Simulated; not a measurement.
# K2TiF6 (P-3m1):H_F, thermodynamic levels from a 54-atom cell, part 2 of 2

Charge states of H_F in K2TiF6 (P-3m1), set against the band edges. Model: a cell of 54 host atoms with 1 F taken out and 1 H put in.

Place-levels on PBEsol runs: charge-transition levels and formation energies with image-charge correction and potential alignment at the atomic sites.

So far. Step 3 (Placing the levels, PBEsol): Under PBEsol the gap is 5.01 eV, (+1/0) 3.23, (0/−1) 5.01 (with band filling) eV.

## Step 3: Placing the levels, PBEsol (continued)

Chemical potentials of the elements' reference phases, run alike. Formation energies (elemental references), with the Fermi level at the valence top and at the conduction bottom (gap 5.01 eV):

| charge | at valence top (eV) | at conduction bottom (eV) | correction included (eV) |
| --- | --- | --- | --- |
| +1 | 1.57 | 6.57 | 0.15 |
| 0 | 4.80 | 4.80 | 0.00 |
| −1 | 9.80 | 4.80 | 0.00 |

| Fermi level (eV) | lowest formation energy (eV) |
| --- | --- |
| 0.00 | 1.57 |
| 0.45 | 2.02 |
| 0.91 | 2.48 |
| 1.36 | 2.93 |
| 1.82 | 3.39 |
| 2.27 | 3.84 |
| 2.73 | 4.30 |
| 3.19 | 4.75 |
| 3.64 | 4.80 |
| 4.10 | 4.80 |
| 4.55 | 4.80 |
| 5.01 | 4.80 |

## Step 4: The same at the relaxations' own k-points

The relaxations' own energies give the levels at their sampling, for comparison.

File levels.relax_mesh.yaml:

```yaml
host:
  run: host.relax.run
  levels_from: { run: edges.relax.run }
states: [qm1_M1.relax.run, q0.relax.run, qp1_M1.relax.run]
chemical_potentials:
  F:
    energy: -797.642924
    dataset: <sha256 of the dataset>
  H:
    energy: -15.609288
    dataset: "<sha256 of the dataset>"
```

Launch:

```console
$ dft place-levels levels.relax_mesh.yaml -- --threads 4 --pin off --max-ram 7536MiB
```

Numbers of over 12 decimals in the logs are rounded to 6 here.

Log:

```text
(+1/0) 3.230 eV above the valence edge, 1.777 eV under the conduction edge
[...]
formation energy of charge +1: +1.567 eV with the Fermi level at the valence edge
formation energy of charge 0: +4.797 eV with the Fermi level at the valence edge
formation energy of charge -1: +9.804 eV with the Fermi level at the valence edge
  edges by pbesol of host.levels_from (edges.relax.run), its mesh sampled to repeats of 27.81 Å (the valence edge +0.006 eV and the conduction edge -0.030 eV from those of the host's own run), gap 5.007 eV; the host is sampled to repeats of 13.56 Å
[... the lines on each state left out ...]
```

Run time: 0.12 s. Hardware: 4 threads of Arm Neoverse V2, shared host.

Levels between neighbouring charges, in eV above the valence top:

|  | gap (eV) | (+1/0) | (0/−1) |
| --- | --- | --- | --- |
| one point at (¼, ¼, ¼) | 5.01 | 3.23 | 5.01 |
| a 2×2×2 shifted mesh | 5.01 | 3.23 | 5.01 |

Going from one point at (¼, ¼, ¼) to a 2×2×2 shifted mesh moves the levels that carry no band-filling term by up to 0.00 eV and formation energies against the elements by up to 0.00 eV; band-filling terms, which differ between samplings, are in these energies.

## Step 5: Levels against the band edges, r2SCAN

r2SCAN on the same structure is run to see how far the result rests on the functional, though not on the errors that semilocal functionals share; the sampling changes too, to one point at (¼, ¼, ¼), so differences hold both changes.

File qm1_M1.r2scan/input.yaml:

```yaml
crystal:
  checkpoint: "../qm1_M1.relax.run"
  host: checkpoint
total_charge: -1
basis:
  ecutwfc: 500
  xc_grid: 2
hamiltonian:
  xc: r2scan
kpoints:
  mp_grid: { grid: [1, 1, 1], shift: [0.25, 0.25, 0.25] }
magnetization:
  spin_polarized: true
  initial_magnetization: 1
  spin_locking: { lock_magnetization: hard }
scf:
  occupations: { method: fermi_dirac, width: 0.01 }
  max_iter: 60
output:
  forces: true
  eigenvalues: true
  charged_corrections:
    epsilon: [2.35, 2.35, 2.3]
    static_epsilon: [9.46, 9.46, 10.69]
    defect_position: [0.666667, 0.490405, 0.387277]
checkpoint:
  write: "../qm1_M1.r2scan.run"
  compress: false
  write_wavefunctions: false
  write_every: 100000
```

Run time: 3.5 min. Hardware: 4 threads; peak memory 3.1 GiB.

File levels.r2scan.yaml:

```yaml
host:
  run: host.r2scan.run
  levels_from: { run: edges.r2scan.run }
states: [qm1_M1.r2scan.run, q0.r2scan.run, qp1_M1.r2scan.run]
geometry_from:
  qm1_M1.r2scan.run: qm1_M1.relax.run
  q0.r2scan.run: q0.relax.run
  qp1_M1.r2scan.run: qp1_M1.relax.run
  host.r2scan.run: host.relax.run
chemical_potentials:
  F:
    energy: -806.855705
    dataset: <sha256 of the dataset>
  H:
    energy: -15.945667
    dataset: "<sha256 of the dataset>"
```

Launch:

```console
$ dft place-levels levels.r2scan.yaml -- --threads 4 --pin off --max-ram 7536MiB
```

Log:

```text
(+1/0) 3.468 eV above the valence edge, 2.024 eV under the conduction edge
[...]
formation energy of charge +1: +1.601 eV with the Fermi level at the valence edge
formation energy of charge 0: +5.070 eV with the Fermi level at the valence edge
formation energy of charge -1: +10.562 eV with the Fermi level at the valence edge
  edges by r2scan of host.levels_from (edges.r2scan.run), its mesh sampled to repeats of 27.81 Å (the valence edge +0.006 eV and the conduction edge -0.029 eV from those of the host's own run), gap 5.492 eV; the host is sampled to repeats of 13.56 Å
[... the lines on each state left out ...]
```

Elapsed: 0.2 s, on 4 threads.

Under r2SCAN the gap is 5.49 eV, (+1/0) 3.47, (0/−1) 5.49 (with band filling) eV.

## Step 6: The ladder

Levels between neighbouring charges, in eV above each run's own valence top:

|  | gap (eV) | (+1/0) | (0/−1) | CPU time a state at this stage (restarts are quicker than cold starts) |
| --- | --- | --- | --- | --- |
| PBEsol, 2×2×2 shifted mesh | 5.01 | 3.23 | 5.01 | 10 min |
| r2SCAN on PBEsol structures, (¼, ¼, ¼) | 5.49 | 3.47 | 5.49 | 7.3 min |

## Step 7: Outcome

| Quantity | Value |
| --- | --- |
| gap of the host | 5.01 eV (PBEsol) |
| level (plus 1/0) | 3.23 eV above the valence top |
| level (0/minus 1) | 5.01 eV above the valence top, at the conduction bottom (5.17 eV above the valence top without the band-filling term) |
| lowest of the charges placed, just above the valence top (0.02 eV) | +1 |
| lowest of the charges placed, just below the conduction bottom (0.02 eV) | 0 |
| lowest formation energy at mid-gap of the charges run, elemental references | 4.07 eV |

In words: Of the charges placed (−1, 0 and +1), the lowest changes at 3.23 eV (+1/0) above the valence top, in a gap of 5.01 eV. Charges above +1 were not placed, so these runs say nothing of levels that involve them. States placed: +1 at 1 μB; 0 at 0 μB; −1 at 1 μB. Other spin states or structures, where not listed, weren't placed. The program finds carriers beyond a band edge of the host and adds a band-filling term at charge −1 (-0.16 eV); steps to such a charge show no bound level, and a defect level inside a band would be read the same way. At charge +1 the atom put in ends up to 2.3 Å from its starting place, so the name tells the start alone and the levels can join different sites. H is taken at its element; compounds, which aren't counted here, bound the chemical potentials and would shift these formation energies. Going from one point at (¼, ¼, ¼) to a 2×2×2 shifted mesh moves the levels that carry no band-filling term by up to 0.00 eV and formation energies against the elements by up to 0.00 eV; band-filling terms, which differ between samplings, are in these energies. The program doubts the alignment of potentials for at least one state, a sign that the cell is small. What this leaves open: PBEsol makes the gap too small and tends to spread out bound carriers; where a gas molecule sets a chemical potential or the host's formation energy, its binding is uncorrected.

[Logs are printed without paths, hosts, clocks, repeated set-up lines and the standing remarks that a program may print on its own settings, such as how far it seeks lower states.]

[Hosts, paths, dates, database ids (printed as entryN), source tags and the programs' standing remarks are cut or masked in the printed files.]

[Where a table of states has a column of steps, it counts the stored structures, which are thinned; the runs took as many ionic steps or more.]

[A defect's name tells the site on which it was built; relaxed atoms can leave that site.]

[For some hosts the program warned that the k-mesh of the response run may be too coarse for force constants and the static dielectric constant; such warnings are not shown here.]
